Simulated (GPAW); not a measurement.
# Core-hole calculation of the Sc K edge in Sc on a B site (antisite) in ScB2

What would an atomic-resolution core-loss or X-ray measurement see at and around this defect? System: Sc on a B site (antisite) in ScB2.

Main program and level: GPAW 26.7.0; X-ray absorption from dipole matrix elements to empty bands, plane-wave PAW LDA.

Most raw output is cut from this account.

**1. The structure**

The cell holds 24 atoms: 9 Sc and 15 B. Its edges and angles: a = 6.300 Å, b = 6.300 Å, c = 7.040 Å, α = 90.0°, β = 90.0°, γ = 60.0°. It derives from ScB2. Sc on a B site (antisite), neutral, in a 24-site supercell of ScB2.

Structure file:

```xyz
24
Lattice="3.1500 -5.4560 0.0000 -3.1500 -5.4560 0.0000 0.0000 0.0000 -7.0400" Properties=species:S:1:pos:R:3 pbc="T T T"
Sc    3.1232   -5.4608   -7.0334
Sc    1.5750   -2.7280    0.0000
Sc   -3.1335   -5.4475   -3.5529
Sc    1.5414   -8.1677   -0.0040
Sc    1.5750   -2.7280   -3.5200
Sc    0.0148   -5.4474   -0.0273
Sc   -1.5478   -2.7252   -3.5289
Sc    0.0172   -5.4642   -3.5054
Sc   -1.5667   -4.5523   -5.3021
B     0.0011   -7.2750   -5.3128
B    -1.5750   -4.5466   -1.7600
B    -0.0038   -1.8074   -5.2685
B     0.0000   -7.2746   -1.7600
B     1.5750   -4.5466   -5.2800
B     0.0000   -1.8187   -1.7600
B     1.5750   -4.5466   -1.7600
B    -0.0013   -9.1105   -5.2618
B    -1.5744   -6.3623   -5.3212
B     0.0000   -9.0933   -1.7600
B     1.5750   -6.3653   -5.2800
B    -1.5750   -6.3653   -1.7600
B     0.0303   -3.6385   -5.3106
B     1.5750   -6.3653   -1.7600
B     0.0000   -3.6373   -1.7600
```

**2. Relaxation**

Bond lengths around the absorber set the edge shape, so the atoms are relaxed before any spectrum.

Input file relax.py:

```python
import numpy as np
from ase import Atoms
from ase.parallel import parprint, paropen
from gpaw import GPAW, PW, FermiDirac, Mixer, MixerDif, setup_paths
from ase.optimize import BFGS

atoms = Atoms('Sc9B15',
    cell=[[3.15, -5.45596004, 0],
     [-3.15, -5.45596004, 0],
     [0, 0, -7.04]],
    scaled_positions=[[0.9961881, 0.0046964, 0.9990614],
     [0.5, 0, 0],
     [0.0018404, 0.9966062, 0.5046691],
     [0.9931709, 0.5038459, 0.0005668],
     [0.5, 0, 0.5],
     [0.5015706, 0.4968566, 0.0038812],
     [0.0040511, 0.4954309, 0.5012665],
     [0.5034807, 0.4980331, 0.4979203],
     [0.1684982, 0.6658745, 0.7531432],
     [0.6668813, 0.6665265, 0.7546579],
     [0.1666667, 0.6666667, 0.25],
     [0.1650336, 0.1662456, 0.748368],
     [0.6666667, 0.6666667, 0.25],
     [0.6666667, 0.1666667, 0.75],
     [0.1666667, 0.1666667, 0.25],
     [0.6666667, 0.1666667, 0.25],
     [0.8347063, 0.8351175, 0.7474192],
     [0.3331539, 0.8329576, 0.7558488],
     [0.8333333, 0.8333333, 0.25],
     [0.8333333, 0.3333333, 0.75],
     [0.3333333, 0.8333333, 0.25],
     [0.3382579, 0.328629, 0.7543499],
     [0.8333333, 0.3333333, 0.25],
     [0.3333333, 0.3333333, 0.25]],
    pbc=True)
atoms.calc = GPAW(legacy_gpaw=True, mode=PW(400, force_complex_dtype=True), xc='LDA', setups={},
    kpts={'size': (3, 3, 2), 'gamma': True}, occupations=FermiDirac(0.08),
    charge=0, mixer=Mixer(0.1, 5, 50), maxiter=150,
    convergence={'density': 0.0001, 'eigenstates': 1e-6}, txt='relax.txt')
steps = []
opt = BFGS(atoms, logfile='-')
opt.attach(lambda: steps.append([atoms.get_potential_energy(), float(np.linalg.norm(atoms.get_forces(), axis=1).max())]))
done = opt.run(fmax=0.06, steps=35)
out = dict(done=bool(done), steps=steps, frac=atoms.get_scaled_positions().tolist())
import json
with paropen('out.json', 'w') as f:
    json.dump(out, f)
```

Command:

```console
$ OMP_NUM_THREADS=1 mpirun -n 4 gpaw python relax.py
```

The job ended after 6.1 min (4 MPI ranks of Arm Neoverse V1, shared host; peak memory 0.31 GiB).

In 7 steps the energy fell by 3905 meV (energies extrapolated to zero smearing) and the largest force to 0.052 eV/Å. Atom 18 (B; the text counts from 1, the script from 0) is among those that moved most, by 0.34 Å.

**3. Ground state of the crystal**

The ground state comes first: it tells whether the system has a gap, which decides how the excited electron is treated.

Input file scf.py:

```python
import numpy as np
from ase import Atoms
from ase.parallel import parprint, paropen
from gpaw import GPAW, PW, FermiDirac, Mixer, MixerDif, setup_paths
from gpaw.test import gen
setup_paths.insert(0, '.')
gen('Sc', name='nch1s', xcname='LDA', corehole=(1, 0, 0), write_xml=True)
from gpaw.mpi import world
world.barrier()

atoms = Atoms('Sc9B15',
    cell=[[3.15, -5.45596004, 0],
     [-3.15, -5.45596004, 0],
     [0, 0, -7.04]],
    scaled_positions=[[0.9928178, 0.0148127, 0.0120377],
     [0.5009719, 0.9994818, 0.0148825],
     [0.9929467, 0.0136034, 0.4897618],
     [0.9923093, 0.4919162, 0.0129323],
     [0.4994135, 0.9998542, 0.4866695],
     [0.5158842, 0.4921146, 0.013116],
     [0.9925505, 0.4928847, 0.4892071],
     [0.5151265, 0.4924168, 0.4886474],
     [0.1695893, 0.6628749, 0.7532801],
     [0.6710817, 0.6578725, 0.7511413],
     [0.1667343, 0.6664245, 0.2502985],
     [0.1563537, 0.1721132, 0.7509344],
     [0.6646423, 0.6708616, 0.2508828],
     [0.671201, 0.1722011, 0.7505656],
     [0.1710219, 0.1641776, 0.2507],
     [0.6648112, 0.1640374, 0.2508548],
     [0.7728164, 0.8644315, 0.7489133],
     [0.3635387, 0.8652702, 0.751888],
     [0.8339822, 0.8328626, 0.250571],
     [0.8329095, 0.3340975, 0.7505874],
     [0.3330881, 0.832926, 0.2506928],
     [0.3661283, 0.2673397, 0.7509839],
     [0.8337577, 0.3327269, 0.2509056],
     [0.3331694, 0.3335139, 0.2507146]],
    pbc=True)
atoms.calc = calc = GPAW(legacy_gpaw=True, mode=PW(400, force_complex_dtype=True), xc='LDA', setups={8: 'nch1s'},
    kpts={'size': (4, 4, 3), 'gamma': True}, occupations=FermiDirac(0.05),
    charge=0, mixer=Mixer(0.1, 5, 50), maxiter=150,
    convergence={'density': 0.0001, 'eigenstates': 1e-6}, txt='scf.txt')
energy = atoms.get_potential_energy() + calc.get_reference_energy()
ef = calc.get_fermi_level()
out = dict(energy=energy, fermi=ef, forces=atoms.get_forces().tolist())
parprint(f'all-electron energy {energy:.4f} eV, Fermi level {ef:.4f} eV')
ev = np.array([[calc.get_eigenvalues(k, s) for k in range(len(calc.get_ibz_k_points()))] for s in range(calc.get_number_of_spins())])
out['homo'], out['lumo'], out['counts'] = ev[ev < ef].max(), ev[ev > ef].min(), sorted(set((ev < ef).sum((0, 2)).tolist()))
out['filled'] = (ev[:, 0] < ef).sum(1).tolist()
import json
with paropen('out.json', 'w') as f:
    json.dump(out, f)
```

Command:

```console
$ OMP_NUM_THREADS=1 mpirun -n 4 gpaw python scf.py
```

It took 2.9 min on 4 MPI ranks; peak memory 0.42 GiB.

The mesh shows no gap, so the system is treated as a metal and the core electron is put at the Fermi level (neutral cell).

**4. Cell without a hole, the energy reference**

The photon energy needs a difference of total energies, so the cell and mesh of the coming hole run are first run without a hole.

Changes to scf.py since step 3:

```diff
@@ -40,3 +40,3 @@
 atoms.calc = calc = GPAW(legacy_gpaw=True, mode=PW(400, force_complex_dtype=True), xc='LDA', setups={8: 'nch1s'},
-    kpts={'size': (4, 4, 3), 'gamma': True}, occupations=FermiDirac(0.05),
+    kpts={'size': (3, 3, 2), 'gamma': True}, occupations=FermiDirac(0.1),
     charge=0, mixer=Mixer(0.1, 5, 50), maxiter=150,
```

It took 74 s on 4 MPI ranks; peak memory 0.31 GiB; 4.9 min of CPU time.

Reference energy: -196788.084 eV with the cores included.

**5. Spectrum with XCH, Sc atom 9**

The holes are 6.3 Å apart. In GPAW the data set carries the hole's charge, so charge=0 means a charged cell and charge=-1 a neutral one. The excited electron is kept in the cell, where it fills the lowest empty states and screens the hole. After the field has converged, empty bands are computed with the density fixed and the dipole matrix elements are summed.

The absorber has 3 B at 2.16 Å (trigonal planar; the defect atom itself).

Input file xas.py:

```python
import numpy as np
from ase import Atoms
from ase.parallel import parprint, paropen
from gpaw import GPAW, PW, FermiDirac, Mixer, MixerDif, setup_paths
from gpaw.test import gen
setup_paths.insert(0, '.')
gen('Sc', name='fch1s', xcname='LDA', corehole=(1, 0, 1), write_xml=True)
from gpaw.mpi import world
world.barrier()

atoms = Atoms('Sc9B15',
    cell=[[3.15, -5.45596004, 0],
     [-3.15, -5.45596004, 0],
     [0, 0, -7.04]],
    scaled_positions=[[0.9928178, 0.0148127, 0.0120377],
     [0.5009719, 0.9994818, 0.0148825],
     [0.9929467, 0.0136034, 0.4897618],
     [0.9923093, 0.4919162, 0.0129323],
     [0.4994135, 0.9998542, 0.4866695],
     [0.5158842, 0.4921146, 0.013116],
     [0.9925505, 0.4928847, 0.4892071],
     [0.5151265, 0.4924168, 0.4886474],
     [0.1695893, 0.6628749, 0.7532801],
     [0.6710817, 0.6578725, 0.7511413],
     [0.1667343, 0.6664245, 0.2502985],
     [0.1563537, 0.1721132, 0.7509344],
     [0.6646423, 0.6708616, 0.2508828],
     [0.671201, 0.1722011, 0.7505656],
     [0.1710219, 0.1641776, 0.2507],
     [0.6648112, 0.1640374, 0.2508548],
     [0.7728164, 0.8644315, 0.7489133],
     [0.3635387, 0.8652702, 0.751888],
     [0.8339822, 0.8328626, 0.250571],
     [0.8329095, 0.3340975, 0.7505874],
     [0.3330881, 0.832926, 0.2506928],
     [0.3661283, 0.2673397, 0.7509839],
     [0.8337577, 0.3327269, 0.2509056],
     [0.3331694, 0.3335139, 0.2507146]],
    pbc=True)
atoms.calc = calc = GPAW(legacy_gpaw=True, mode=PW(400, force_complex_dtype=True), xc='LDA', setups={8: 'fch1s'},
    kpts={'size': (3, 3, 2), 'gamma': True}, occupations=FermiDirac(0.1),
    charge=-1, mixer=Mixer(0.1, 5, 50), maxiter=150,
    convergence={'density': 0.0001, 'eigenstates': 1e-6}, txt='scf.txt')
energy = atoms.get_potential_energy() + calc.get_reference_energy()
ef = calc.get_fermi_level()
out = dict(energy=energy, fermi=ef, forces=atoms.get_forces().tolist())
parprint(f'all-electron energy {energy:.4f} eV, Fermi level {ef:.4f} eV')
ev = np.array([[calc.get_eigenvalues(k, s) for k in range(len(calc.get_ibz_k_points()))] for s in range(calc.get_number_of_spins())])
out['homo'], out['lumo'], out['counts'] = ev[ev < ef].max(), ev[ev > ef].min(), sorted(set((ev < ef).sum((0, 2)).tolist()))
out['filled'] = (ev[:, 0] < ef).sum(1).tolist()

from ase.units import Ha
from gpaw.xas import dipole_matrix_elements
nb = int(calc.get_number_of_electrons() / 2) + 160
top, nb = nb, nb + 8 + nb // 12
nscf = calc.fixed_density(kpts={'size': (4, 4, 3), 'gamma': True}, nbands=nb,
    convergence={'bands': top, 'eigenstates': 5e-3}, maxiter=60, txt='nscf.txt')
cell = atoms.cell.array
ops = [cell.T @ U.T @ np.linalg.inv(cell.T) for U in nscf.wfs.kd.symmetry.op_scc]
E = np.arange(-6, 28, 0.1)
fwhm = np.interp(E, [4, 25], [0.9, 3.5])
Y, X, zero, highest = 0, 0, 1e9, 1e9
for spin in range(nscf.get_number_of_spins()):
    wfs = nscf.wfs
    mine = wfs.bd.get_slice()  # this rank's bands
    A = dipole_matrix_elements(wfs.setups[8])
    eps = np.zeros((wfs.kd.nibzkpts, nb))
    d = np.zeros((3, A.shape[1], wfs.kd.nibzkpts, nb), complex)
    for kpt in wfs.kpt_u:
        if kpt.s == spin and 8 in kpt.P_ani:
            eps[kpt.k, mine] = kpt.eps_n * Ha
            d[:, :, kpt.k, mine] = (kpt.weight * wfs.nspins / 2) ** 0.5 * np.inner(A, kpt.P_ani[8])
    world.sum(eps)
    world.sum(d)
    T = np.einsum('amkn,bmkn->abkn', d, d.conj()).real
    T = sum(np.einsum('ai,ijkn,bj->abkn', R, T, R) for R in ops) / len(ops)
    empty = eps > ef
    zero, highest = min(zero, eps[empty].min()), min(highest, eps[:, top - 1].min())
    lines = [(eps, T, empty)] if spin == 0 else lines + [(eps, T, empty)]
for eps, T, empty in lines:
    f = np.einsum('aakn->akn', T).reshape(3, -1)
    x = eps.ravel() - zero
    w = np.interp(x, E, fwhm) / 2.35482
    g = np.exp(-0.5 * ((E[:, None] - x) / w) ** 2) / (w * (2 * np.pi) ** 0.5)
    Y = Y + (f * empty.ravel()) @ g.T
    X = X + (f * ~empty.ravel()) @ g.T
out.update(E=E.round(2).tolist(), xas=Y.tolist(), xes=X.tolist(), zero=zero, valid=highest - zero, nk=len(eps), nb=nb)
for i in range(0, len(E), 10):
    parprint(f'{E[i]:7.2f}', *(f'{v:10.3e}' for v in Y[:, i]))
import json
with paropen('out.json', 'w') as f:
    json.dump(out, f)
```

Command:

```console
$ OMP_NUM_THREADS=1 mpirun -n 4 gpaw python xas.py
```

Run time: 5.5 min. Hardware: 4 MPI ranks; peak memory 0.59 GiB; 22 min of CPU time.

The Sc K spectrum, Sc atom 9, excited-electron core hole (neutral cell) (energy from the lowest empty level; intensity scaled to a mean of 1 over the first 20 eV):

| E (eV) | isotropic | ε ∥ x | ε ∥ z |
| --- | --- | --- | --- |
| -2.0 | 0.00 | 0.00 | 0.00 |
| -1.0 | 0.01 | 0.02 | 0.00 |
| 0.0 | 1.17 | 1.37 | 0.76 |
| 1.0 | 1.48 | 1.34 | 1.77 |
| 2.0 | 1.45 | 1.60 | 1.14 |
| 3.0 | 1.09 | 0.92 | 1.43 |
| 4.0 | 0.97 | 0.96 | 1.00 |
| 5.0 | 0.80 | 0.93 | 0.53 |
| 6.0 | 0.89 | 0.99 | 0.68 |
| 7.0 | 0.54 | 0.42 | 0.77 |
| 8.0 | 0.54 | 0.29 | 1.06 |
| 9.0 | 0.63 | 0.27 | 1.35 |
| 10.0 | 0.61 | 0.43 | 0.98 |
| 11.0 | 0.62 | 0.66 | 0.52 |
| 12.0 | 0.61 | 0.70 | 0.40 |
| 13.0 | 0.69 | 0.75 | 0.54 |
| 14.0 | 0.84 | 0.83 | 0.86 |
| 15.0 | 0.97 | 0.92 | 1.05 |
| 16.0 | 1.12 | 1.09 | 1.17 |
| 17.0 | 1.33 | 1.21 | 1.58 |
| 18.0 | 1.52 | 1.15 | 2.27 |
| 19.0 | 1.60 | 1.20 | 2.44 |
| 20.0 | 1.62 | 1.52 | 1.85 |
| 21.0 | 1.68 | 1.86 | 1.34 |
| 22.0 | 1.69 | 1.91 | 1.26 |
| 23.0 | 1.63 | 1.79 | 1.32 |
| 24.0 | 1.58 | 1.70 | 1.32 |
| 25.0 | 1.51 | 1.66 | 1.18 |
| 26.0 | 1.40 | 1.58 | 1.01 |
| 27.0 | 1.27 | 1.45 | 0.88 |

Main maxima below 27 eV (height): 0.5 eV (1.81), 1.6 eV (1.80), 3.4 eV (1.16), 5.8 eV (0.91), 9.4 eV (0.66) and 21.6 eV (1.70). A K edge sees empty p states, which here mix into the lowest empty bands, so that weight starts at the zero.

The total-energy difference is 4492.21 eV. One term is added: -21.68 eV, since the hole is spin-paired here and a spin-polarised one costs that much less in the free atom (computed apart). The photon energy is then 4470.53 eV. The tabulated edge of the element is 4492 eV. The functional leaves an error in such absolute values: in the free atom LDA prices this hole 12.5 eV below PBE (computed apart), and PBE is itself good to a few eV.

**6. Reference energy of the cell**

The absorbing element, whose data set is made anew, changes for the next run, so it gets a reference energy of its own.

Changes to scf.py since step 4:

```diff
@@ -6,3 +6,3 @@
 setup_paths.insert(0, '.')
-gen('Sc', name='nch1s', xcname='LDA', corehole=(1, 0, 0), write_xml=True)
+gen('B', name='nch1s', xcname='LDA', corehole=(1, 0, 0), write_xml=True)
 from gpaw.mpi import world
@@ -39,3 +39,3 @@
     pbc=True)
-atoms.calc = calc = GPAW(legacy_gpaw=True, mode=PW(400, force_complex_dtype=True), xc='LDA', setups={8: 'nch1s'},
+atoms.calc = calc = GPAW(legacy_gpaw=True, mode=PW(400, force_complex_dtype=True), xc='LDA', setups={21: 'nch1s'},
     kpts={'size': (3, 3, 2), 'gamma': True}, occupations=FermiDirac(0.1),
```

Command:

```console
$ OMP_NUM_THREADS=1 mpirun -n 4 gpaw python scf.py
```

Run time: 72 s. Hardware: 4 MPI ranks; peak memory 0.3 GiB; 4.8 min of CPU time.

Reference energy: -196788.084 eV with the cores included.

**7. Spectrum with XCH, B atom 22**

The holes are 6.3 Å apart. The excited electron is kept in the cell, where it fills the lowest empty states and screens the hole. After the field has converged, empty bands are computed with the density fixed and the dipole matrix elements are summed.

The absorber has 2 B at 1.70 Å (bent, 144°; 2.2 Å from the defect atom).

Changes to xas.py since step 5:

```diff
@@ -6,3 +6,3 @@
 setup_paths.insert(0, '.')
-gen('Sc', name='fch1s', xcname='LDA', corehole=(1, 0, 1), write_xml=True)
+gen('B', name='fch1s', xcname='LDA', corehole=(1, 0, 1), write_xml=True)
 from gpaw.mpi import world
@@ -39,3 +39,3 @@
     pbc=True)
-atoms.calc = calc = GPAW(legacy_gpaw=True, mode=PW(400, force_complex_dtype=True), xc='LDA', setups={8: 'fch1s'},
+atoms.calc = calc = GPAW(legacy_gpaw=True, mode=PW(400, force_complex_dtype=True), xc='LDA', setups={21: 'fch1s'},
     kpts={'size': (3, 3, 2), 'gamma': True}, occupations=FermiDirac(0.1),
@@ -65,3 +65,3 @@
     mine = wfs.bd.get_slice()  # this rank's bands
-    A = dipole_matrix_elements(wfs.setups[8])
+    A = dipole_matrix_elements(wfs.setups[21])
     eps = np.zeros((wfs.kd.nibzkpts, nb))
@@ -69,5 +69,5 @@
     for kpt in wfs.kpt_u:
-        if kpt.s == spin and 8 in kpt.P_ani:
+        if kpt.s == spin and 21 in kpt.P_ani:
             eps[kpt.k, mine] = kpt.eps_n * Ha
-            d[:, :, kpt.k, mine] = (kpt.weight * wfs.nspins / 2) ** 0.5 * np.inner(A, kpt.P_ani[8])
+            d[:, :, kpt.k, mine] = (kpt.weight * wfs.nspins / 2) ** 0.5 * np.inner(A, kpt.P_ani[21])
     world.sum(eps)
```

Command:

```console
$ OMP_NUM_THREADS=1 mpirun -n 4 gpaw python xas.py
```

Wall time 5.5 min (4 MPI ranks); peak memory 0.59 GiB.

The B K spectrum, B atom 22, excited-electron core hole (neutral cell) (energy from the lowest empty level; intensity scaled to a mean of 1 over the first 20 eV):

| E (eV) | isotropic | ε ∥ x | ε ∥ y | ε ∥ z |
| --- | --- | --- | --- | --- |
| -2.0 | 0.00 | 0.00 | 0.00 | 0.00 |
| -1.5 | 0.00 | 0.00 | 0.00 | 0.00 |
| -1.0 | 0.01 | 0.02 | 0.01 | 0.00 |
| -0.5 | 0.22 | 0.43 | 0.19 | 0.05 |
| 0.0 | 0.95 | 1.71 | 0.86 | 0.28 |
| 0.5 | 1.06 | 1.65 | 0.99 | 0.53 |
| 1.0 | 0.67 | 0.74 | 0.63 | 0.62 |
| 1.5 | 0.82 | 0.70 | 0.73 | 1.02 |
| 2.0 | 0.92 | 0.72 | 0.74 | 1.32 |
| 2.5 | 0.95 | 0.60 | 0.66 | 1.58 |
| 3.0 | 0.98 | 0.65 | 0.80 | 1.48 |
| 3.5 | 0.88 | 0.77 | 0.93 | 0.95 |
| 4.0 | 0.89 | 0.85 | 0.90 | 0.93 |
| 4.5 | 1.05 | 0.93 | 0.81 | 1.41 |
| 5.0 | 1.33 | 1.16 | 0.80 | 2.03 |
| 5.5 | 1.66 | 1.50 | 0.88 | 2.60 |
| 6.0 | 1.71 | 1.33 | 0.80 | 3.01 |
| 6.5 | 1.35 | 0.78 | 0.58 | 2.70 |
| 7.0 | 0.94 | 0.50 | 0.49 | 1.84 |
| 7.5 | 0.81 | 0.52 | 0.57 | 1.33 |
| 8.0 | 0.87 | 0.72 | 0.80 | 1.08 |
| 8.5 | 0.99 | 1.00 | 1.08 | 0.90 |
| 9.0 | 1.12 | 1.27 | 1.29 | 0.78 |
| 9.5 | 1.20 | 1.47 | 1.43 | 0.69 |
| 10.0 | 1.26 | 1.59 | 1.60 | 0.58 |
| 10.5 | 1.32 | 1.66 | 1.78 | 0.54 |
| 11.0 | 1.36 | 1.60 | 1.89 | 0.60 |
| 11.5 | 1.37 | 1.45 | 1.91 | 0.75 |
| 12.0 | 1.36 | 1.30 | 1.89 | 0.88 |
| 12.5 | 1.31 | 1.19 | 1.81 | 0.94 |
| 13.0 | 1.22 | 1.09 | 1.64 | 0.93 |
| 13.5 | 1.10 | 0.98 | 1.44 | 0.89 |
| 14.0 | 1.00 | 0.90 | 1.29 | 0.81 |
| 14.5 | 0.93 | 0.87 | 1.23 | 0.69 |
| 15.0 | 0.89 | 0.86 | 1.23 | 0.57 |
| 15.5 | 0.85 | 0.84 | 1.23 | 0.47 |
| 16.0 | 0.79 | 0.78 | 1.18 | 0.41 |
| 16.5 | 0.72 | 0.71 | 1.05 | 0.38 |
| 17.0 | 0.63 | 0.64 | 0.89 | 0.37 |
| 17.5 | 0.57 | 0.59 | 0.73 | 0.38 |
| 18.0 | 0.53 | 0.56 | 0.61 | 0.42 |
| 18.5 | 0.53 | 0.55 | 0.56 | 0.49 |
| 19.0 | 0.56 | 0.55 | 0.57 | 0.57 |
| 19.5 | 0.61 | 0.57 | 0.61 | 0.63 |
| 20.0 | 0.66 | 0.61 | 0.68 | 0.69 |
| 20.5 | 0.73 | 0.67 | 0.77 | 0.75 |
| 21.0 | 0.80 | 0.74 | 0.86 | 0.80 |
| 21.5 | 0.87 | 0.82 | 0.93 | 0.85 |
| 22.0 | 0.91 | 0.89 | 0.97 | 0.88 |
| 22.5 | 0.93 | 0.95 | 0.96 | 0.87 |
| 23.0 | 0.91 | 0.98 | 0.92 | 0.84 |
| 23.5 | 0.88 | 0.97 | 0.86 | 0.81 |
| 24.0 | 0.83 | 0.93 | 0.79 | 0.77 |
| 24.5 | 0.78 | 0.86 | 0.72 | 0.75 |
| 25.0 | 0.73 | 0.77 | 0.66 | 0.74 |
| 25.5 | 0.68 | 0.68 | 0.62 | 0.75 |
| 26.0 | 0.64 | 0.60 | 0.58 | 0.76 |
| 26.5 | 0.62 | 0.54 | 0.56 | 0.77 |
| 27.0 | 0.60 | 0.50 | 0.54 | 0.77 |
| 27.5 | 0.60 | 0.50 | 0.53 | 0.76 |

Main maxima below 24 eV (height): 0.3 eV (1.16), 2.8 eV (0.99), 5.8 eV (1.75), 11.4 eV (1.37) and 22.5 eV (0.93). A K edge sees empty p states on the absorber.

The total-energy difference is 189.98 eV. One term is added: -5.56 eV, since the hole is spin-paired here and a spin-polarised one costs that much less in the free atom (computed apart). The photon energy is then 184.42 eV. The functional leaves an error in such absolute values: in the free atom LDA prices this hole 2.2 eV below PBE (computed apart), and PBE is itself good to a few eV.

(Continued in part 2 of 2.)

[Logs are printed without paths, hosts, clocks, repeated set-up lines and the standing remarks that a program may print on its own settings, such as how far it seeks lower states.]

[Hosts, paths, dates, database ids (printed as entryN), source tags and the programs' standing remarks are cut or masked in the printed files.]

[Lists of maxima count a maximum above −3 eV only where it reaches 4 % of the highest in the window and stands out from its surroundings by 2 % of it (1.5 % where it reaches 55 %); shoulders and weaker maxima are passed over, and of the rest the first, up to two pre-edge ones and the few strongest are named.]
